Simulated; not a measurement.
Records of electronic-structure calculations.

**Relaxing bare LaP nanowire along [001] (32 atoms)**

The cell holds 32 atoms: 16 La and 16 P. Cell: a = 15.012 Å, b = 15.012 Å, c = 24.100 Å, α = 90.0°, β = 90.0°, γ = 90.0°. It derives from LaP (rock-salt). square section of size parameter 3.53 A cut from rock-salt LaP (a = 6.025 A) along [001], 4 periods, 12 A of vacuum, displaced by a Gaussian of 0.02 A; then relaxed. Vacuum lies along a and b. The structure's axis is c.

```yaml
method: Kohn-Sham DFT, PBE, PAW (set soft_2), plane waves
program: unnamed code
settings_of_one_run: cutoff 420 eV, 1×1×1 k-mesh, Gaussian occupations, smearing width 0.025 eV
cost: 4 runs, 8.1 min in all on 4 threads of Arm Neoverse V2, shared host (the runs of this entry)
notes: One k-point samples the zone, so gaps and level spacings can miss the band edges. The program’s warnings: xc potential rough in thin density. No spin–orbit coupling is included, so levels derived from the heavy atoms are approximate.
energy_change_in_the_relaxation: -89.21 meV/atom
r_m_s_displacement: 0.149 Å
largest_displacement: 0.186 Å
free_energy_per_atom: -3503.7654 eV/atom
r_m_s_force_component: 0.00431 eV/Å
spacing_of_highest_filled_and_lowest_empty_level: 1.055 eV
wall_time_of_the_4_dft_runs: 8.1 min
```

Relaxation lowers the energy by 89.2 meV/atom and moves atoms by 0.15 Å r.m.s.; the r.m.s. force component goes from 0.63 to 0.0043 eV/Å, and the gap from 0.969 to 1.05 eV. By the final cutoffs no bond was broken or made. First to last step the energy falls by 2.855 eV; the largest move, 0.19 Å, is that of La3.

[Logs are printed without paths, hosts, clocks, repeated set-up lines and the standing remarks that a program may print on its own settings, such as how far it seeks lower states.]

[Hosts, paths, dates, database ids (printed as entryN), source tags and the programs' standing remarks are cut or masked in the printed files.]
